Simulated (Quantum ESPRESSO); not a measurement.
# Band extrema and thermoelectric coefficients of CsPbCl3, part 4 of 5

Wanted: the gap, valleys, effective masses and constant-relaxation-time transport of CsPbCl3.

Quantum ESPRESSO 7.5; DFT PBEsol, scalar-relativistic, plane waves, PseudoDojo norm-conserving pseudopotentials.

So far, gap on the ground-state mesh (eV): step 2 (a first look on a coarse mesh) 1.80; step 3 (ground state) 1.81.

## (5) Curvature at the band edges

Central differences along 13 directions give the curvature at each extremum. Two step lengths are used, which the caption names.

The input, bands.in:

```
&CONTROL
  verbosity = 'high'
  calculation = 'bands'
  prefix      = 'x'
  outdir      = './tmp'
  pseudo_dir  = './pseudo'
/
&SYSTEM
  nbnd = 33
  ibrav       = 0
  nat         = 5
  ntyp        = 3
  ecutwfc     = 62.0
  occupations = 'fixed'
/
&ELECTRONS
  diago_full_acc = .true.
  diago_thr_init = 1.0d-9
  conv_thr         = 1.0d-12
  mixing_beta      = 0.7
  electron_maxstep = 100
/
ATOMIC_SPECIES
 Cs    132.9055  Cs.upf
 Pb    207.2000  Pb.upf
 Cl     35.4500  Cl.upf
CELL_PARAMETERS angstrom
     5.605000000    0.000000000    0.000000000
     0.000000000    5.605000000    0.000000000
     0.000000000    0.000000000    5.605000000
ATOMIC_POSITIONS crystal
 Cs     0.000000000   0.000000000   0.000000000
 Pb     0.500000000   0.500000000   0.500000000
 Cl     0.500000000   0.500000000   0.000000000
 Cl     0.000000000   0.500000000   0.500000000
 Cl     0.500000000   0.000000000   0.500000000
K_POINTS crystal
 106
  -0.500000000 -0.500000000 -0.500000000 1
  -0.464317462 -0.500000000 -0.500000000 1
  -0.500000000 -0.464317462 -0.500000000 1
  -0.500000000 -0.500000000 -0.464317462 1
  -0.474768635 -0.474768635 -0.500000000 1
  -0.474768635 -0.525231365 -0.500000000 1
  -0.474768635 -0.500000000 -0.474768635 1
  -0.474768635 -0.500000000 -0.525231365 1
      [... 98 more points cut here ...]
```

The run is started by

```bash
> OMP_NUM_THREADS=1 mpirun -n 4 pw.x -nk 4 -in bands.in > bands.out
```

The log of the run:

```text
[banner, memory and clock lines left out]
Program PWSCF v.7.5

     Atomic positions and unit cell read from directory:
     ./tmp/x.save/

     Message from routine setup:
     using ibrav=0 with symmetry is DISCOURAGED, use correct ibrav instead

     G-vector sticks info

     bravais-lattice index     =            0
     lattice parameter (alat)  =      10.5919  a.u.
     unit-cell volume          =    1188.2928 (a.u.)^3
     number of atoms/cell      =            5
     number of atomic types    =            3
     number of electrons       =        44.00
     number of Kohn-Sham states=           33
     kinetic-energy cutoff     =      62.0000  Ry
     charge density cutoff     =     248.0000  Ry
     Exchange-correlation= PBESOL
                           (   1   4  10   8   0   0   0)

     celldm(1)=  10.591915  celldm(2)=   0.000000  celldm(3)=   0.000000
     celldm(4)=   0.000000  celldm(5)=   0.000000  celldm(6)=   0.000000

     crystal axes: (cart. coord. in units of alat)
               a(1) = (   1.000000   0.000000   0.000000 )
               a(2) = (   0.000000   1.000000   0.000000 )
               a(3) = (   0.000000   0.000000   1.000000 )

     reciprocal axes: (cart. coord. in units 2 pi/alat)
               b(1) = (  1.000000  0.000000  0.000000 )
               b(2) = (  0.000000  1.000000  0.000000 )
               b(3) = (  0.000000  0.000000  1.000000 )

     PseudoPot. # 1 for Cs read from file:
     ./pseudo/Cs.upf
     Pseudo is Norm-conserving + core correction, Zval =  9.0
     Using radial grid of 2384 points,  8 beta functions with:
                l(1) =   0
                l(2) =   0
                l(3) =   1
                l(4) =   1
                l(5) =   2
                l(6) =   2
                l(7) =   3
                l(8) =   3

     PseudoPot. # 2 for Pb read from file:
     ./pseudo/Pb.upf
     Pseudo is Norm-conserving + core correction, Zval = 14.0
     Using radial grid of 1678 points,  6 beta functions with:
                l(1) =   0
                l(2) =   0
                l(3) =   1
                l(4) =   1
                l(5) =   2
                l(6) =   2

     PseudoPot. # 3 for Cl read from file:
     ./pseudo/Cl.upf
     Pseudo is Norm-conserving + core correction, Zval =  7.0
     Using radial grid of 1028 points,  6 beta functions with:
                l(1) =   0
                l(2) =   0
                l(3) =   1
                l(4) =   1
                l(5) =   2
                l(6) =   2

     atomic species   valence    mass     pseudopotential
     Cs                9.00   132.90550     Cs( 1.00)
     Pb               14.00   207.20000     Pb( 1.00)
     Cl                7.00    35.45000     Cl( 1.00)

     48 Sym. Ops., with inversion, found

   Cartesian axes

     site n.     atom                  positions (alat units)
         1        Cs     tau(   1) = (   0.0000000   0.0000000   0.0000000  )
         2        Pb     tau(   2) = (   0.5000000   0.5000000   0.5000000  )
         3        Cl     tau(   3) = (   0.5000000   0.5000000   0.0000000  )
         4        Cl     tau(   4) = (   0.0000000   0.5000000   0.5000000  )
         5        Cl     tau(   5) = (   0.5000000   0.0000000   0.5000000  )

   Crystallographic axes

     site n.     atom                  positions (cryst. coord.)
         1        Cs     tau(   1) = (  0.0000000  0.0000000  0.0000000  )
         2        Pb     tau(   2) = (  0.5000000  0.5000000  0.5000000  )
         3        Cl     tau(   3) = (  0.5000000  0.5000000  0.0000000  )
         4        Cl     tau(   4) = (  0.0000000  0.5000000  0.5000000  )
         5        Cl     tau(   5) = (  0.5000000  0.0000000  0.5000000  )

     number of k points=   106
                       cart. coord. in units 2pi/alat
        k(    1) = (  -0.5000000  -0.5000000  -0.5000000), wk =   0.0188679
        k(    2) = (  -0.4643175  -0.5000000  -0.5000000), wk =   0.0188679
        k(    3) = (  -0.5000000  -0.4643175  -0.5000000), wk =   0.0188679
        k(    4) = (  -0.5000000  -0.5000000  -0.4643175), wk =   0.0188679
        k(    5) = (  -0.4747686  -0.4747686  -0.5000000), wk =   0.0188679
        k(    6) = (  -0.4747686  -0.5252314  -0.5000000), wk =   0.0188679
        [...]

                       cryst. coord.
        k(    1) = (  -0.5000000  -0.5000000  -0.5000000), wk =   0.0188679
        k(    2) = (  -0.4643175  -0.5000000  -0.5000000), wk =   0.0188679
        k(    3) = (  -0.5000000  -0.4643175  -0.5000000), wk =   0.0188679
        k(    4) = (  -0.5000000  -0.5000000  -0.4643175), wk =   0.0188679
        k(    5) = (  -0.4747686  -0.4747686  -0.5000000), wk =   0.0188679
        k(    6) = (  -0.4747686  -0.5252314  -0.5000000), wk =   0.0188679
        [...]

     Dense  grid:    78229 G-vectors     FFT dimensions: (  54,  54,  54)

     Dynamical RAM for                 wfc:       4.93 MB

     Dynamical RAM for     wfc (w. buffer):       4.93 MB

     Dynamical RAM for           str. fact:       3.58 MB

     Dynamical RAM for           local pot:       0.00 MB

     Dynamical RAM for          nlocal pot:      15.55 MB

     Dynamical RAM for                qrad:       9.10 MB

     Dynamical RAM for          rho,v,vnew:       7.19 MB

     Dynamical RAM for           G-vectors:       5.07 MB

     Dynamical RAM for          h,s,v(r/c):       0.20 MB

     Dynamical RAM for          <psi|beta>:       0.05 MB

     Dynamical RAM for                 psi:       9.87 MB

     Dynamical RAM for                hpsi:       9.87 MB

     Dynamical RAM for      wfcinit/wfcrot:       9.89 MB

     The potential is recalculated from file :
     ./tmp/x.save/charge-density

     Starting wfcs are   26 randomized atomic wfcs +    7 random wfcs

     Band Structure Calculation
     Davidson diagonalization with overlap

     Computing kpt #:     1  of    27 on this pool

     Computing kpt #:     2  of    27 on this pool

     Computing kpt #:     3  of    27 on this pool

     Computing kpt #:     4  of    27 on this pool

     Computing kpt #:     5  of    27 on this pool

     Computing kpt #:     6  of    27 on this pool

     Computing kpt #:     7  of    27 on this pool

     Computing kpt #:     8  of    27 on this pool

     Computing kpt #:     9  of    27 on this pool

     Computing kpt #:    10  of    27 on this pool

     Computing kpt #:    11  of    27 on this pool

     Computing kpt #:    12  of    27 on this pool

     Computing kpt #:    13  of    27 on this pool

     Computing kpt #:    14  of    27 on this pool

     Computing kpt #:    15  of    27 on this pool

     Computing kpt #:    16  of    27 on this pool

[...]
Computing kpt #:    20  of    27 on this pool

     Computing kpt #:    21  of    27 on this pool

     Computing kpt #:    22  of    27 on this pool

     Computing kpt #:    23  of    27 on this pool

     Computing kpt #:    24  of    27 on this pool

     Computing kpt #:    25  of    27 on this pool

     Computing kpt #:    26  of    27 on this pool

     Computing kpt #:    27  of    27 on this pool

     ethr =  1.00E-09,  avg # of iterations = 66.2

     End of band structure calculation

          k =-0.5000-0.5000-0.5000 (  9808 PWs)   bands (ev):

   -17.2377 -12.4792 -12.4792 -12.4102 -12.4102 -12.4102 -10.6031 -10.6031
   -10.6031  -5.0278  -4.0748  -4.0748  -4.0748   0.8903   0.8903   0.8903
     1.3474   1.3474   1.9069   1.9069   1.9069   4.0940   5.9019   5.9019
     5.9019   9.0895   9.6067   9.6067   9.6067  10.8737  10.8737  12.1403
    12.1403

          k =-0.4643-0.5000-0.5000 (  9832 PWs)   bands (ev):

   -17.2377 -12.4810 -12.4792 -12.4102 -12.4102 -12.4102 -10.6032 -10.6032
   -10.6013  -5.0209  -4.0744  -4.0744  -4.0737   0.8873   0.8920   0.8920
     1.3264   1.3473   1.9014   1.9014   1.9068   4.0597   5.9093   5.9093
     5.9598   9.0979   9.6118   9.6120   9.6120  10.8512  10.8779  12.1240
    12.1240

          k =-0.5000-0.4643-0.5000 (  9832 PWs)   bands (ev):

   -17.2377 -12.4810 -12.4792 -12.4102 -12.4102 -12.4102 -10.6032 -10.6032
   -10.6013  -5.0209  -4.0744  -4.0744  -4.0737   0.8873   0.8920   0.8920
     1.3264   1.3473   1.9014   1.9014   1.9068   4.0597   5.9093   5.9093
     5.9598   9.0979   9.6118   9.6120   9.6120  10.8512  10.8779  12.1240
    12.1240

          k =-0.5000-0.5000-0.4643 (  9832 PWs)   bands (ev):

   -17.2377 -12.4810 -12.4792 -12.4102 -12.4102 -12.4102 -10.6032 -10.6032
   -10.6013  -5.0209  -4.0744  -4.0744  -4.0737   0.8873   0.8920   0.8920
     1.3264   1.3473   1.9014   1.9014   1.9068   4.0597   5.9093   5.9093
     5.9598   9.0979   9.6118   9.6120   9.6120  10.8512  10.8779  12.1240
    12.1240

     [... levels at further points cut ...]
          k =-0.4588-0.5412-0.5412 (  9826 PWs)   bands (ev):

   -17.2377 -12.4828 -12.4828 -12.4102 -12.4102 -12.4102 -10.6120 -10.5953
   -10.5953  -5.0000  -4.0729  -4.0729  -4.0704   0.8818   0.8954   0.8954
     1.3054   1.3054   1.8895   1.8895   1.8990   3.9608   5.9796   5.9796
     6.0315   9.1205   9.6191   9.6318   9.6318  10.8362  10.8362  12.0866
    12.1381

     XML data file, pseudopotentials, collected wavefunctions
```

Run time: 2 min. Hardware: 4 MPI ranks of Arm Neoverse V2, shared host; peak memory 0.11 GiB; 8.1 min of CPU time.

This step gave:

```
gap                             : 1.808 eV
least direct gap at the extrema : 1.808 eV
```

Principal masses from central differences at 0.008 and 0.03 1/Å; none where several bands meet, where no mass tensor could be fitted or where the gap at the point is too small for a parabola; 0.04 and 0.08 1/Å away from Γ, extrapolated to zero step, since the plane-wave count jumps with k. Band extrema:

```
      band  point   k1   k2   k3  valleys in the zone  degeneracy  E - E_VBM (eV)  direct gap there (eV)  m1 (m_e)  m2 (m_e)  m3 (m_e)  DOS mass of one valley (m_e)  conductivity mass (m_e)  non-parabolicity (1/eV)
conduction      R  0.5  0.5  0.5                    1           3           1.808                  1.808         -         -         -                             -                        -                        -
   valence      R  0.5  0.5  0.5                    1           1               0                  1.808     0.171     0.171     0.171                         0.171                    0.171                        -
```

Cartesian directions of the cell. Directional masses, by row:

```
      band  point  branch from the edge  offset from the edge (eV)  m along 100 (m_e)  m along 010 (m_e)  m along 001 (m_e)  m along 110 (m_e)  m along 101 (m_e)  m along 011 (m_e)  m along 111 (m_e)
conduction      R                     1                          0              0.821              0.821              0.821              0.821              0.821              0.821              0.309
conduction      R                     2                          0              0.821              0.821              0.821              0.236              0.236              0.236              0.309
conduction      R                     3                          0              0.103              0.103              0.103              0.149              0.149              0.149              0.176
   valence      R                     1                          0              0.172              0.172              0.172              0.171              0.171              0.171              0.171
```

Band alignment, in eV, zero at the valence-band maximum:

```
              energy (eV)
conduction R         1.81
conduction R         1.81
conduction R         1.81
   valence R         0.00
```

The refined gap is 1.808 eV, within a few meV of the value on the ground-state mesh. Spin–orbit coupling is left out, and with these heavy atoms it can move the edges and change the masses.

[end of part 4 of 5]

[Launcher and loader lines and one remark on files are left out of these logs.]

[Logs are printed without paths, hosts, clocks, repeated set-up lines and the standing remarks that a program may print on its own settings, such as how far it seeks lower states.]

[Hosts, paths, dates, database ids (printed as entryN), source tags and the programs' standing remarks are cut or masked in the printed files.]
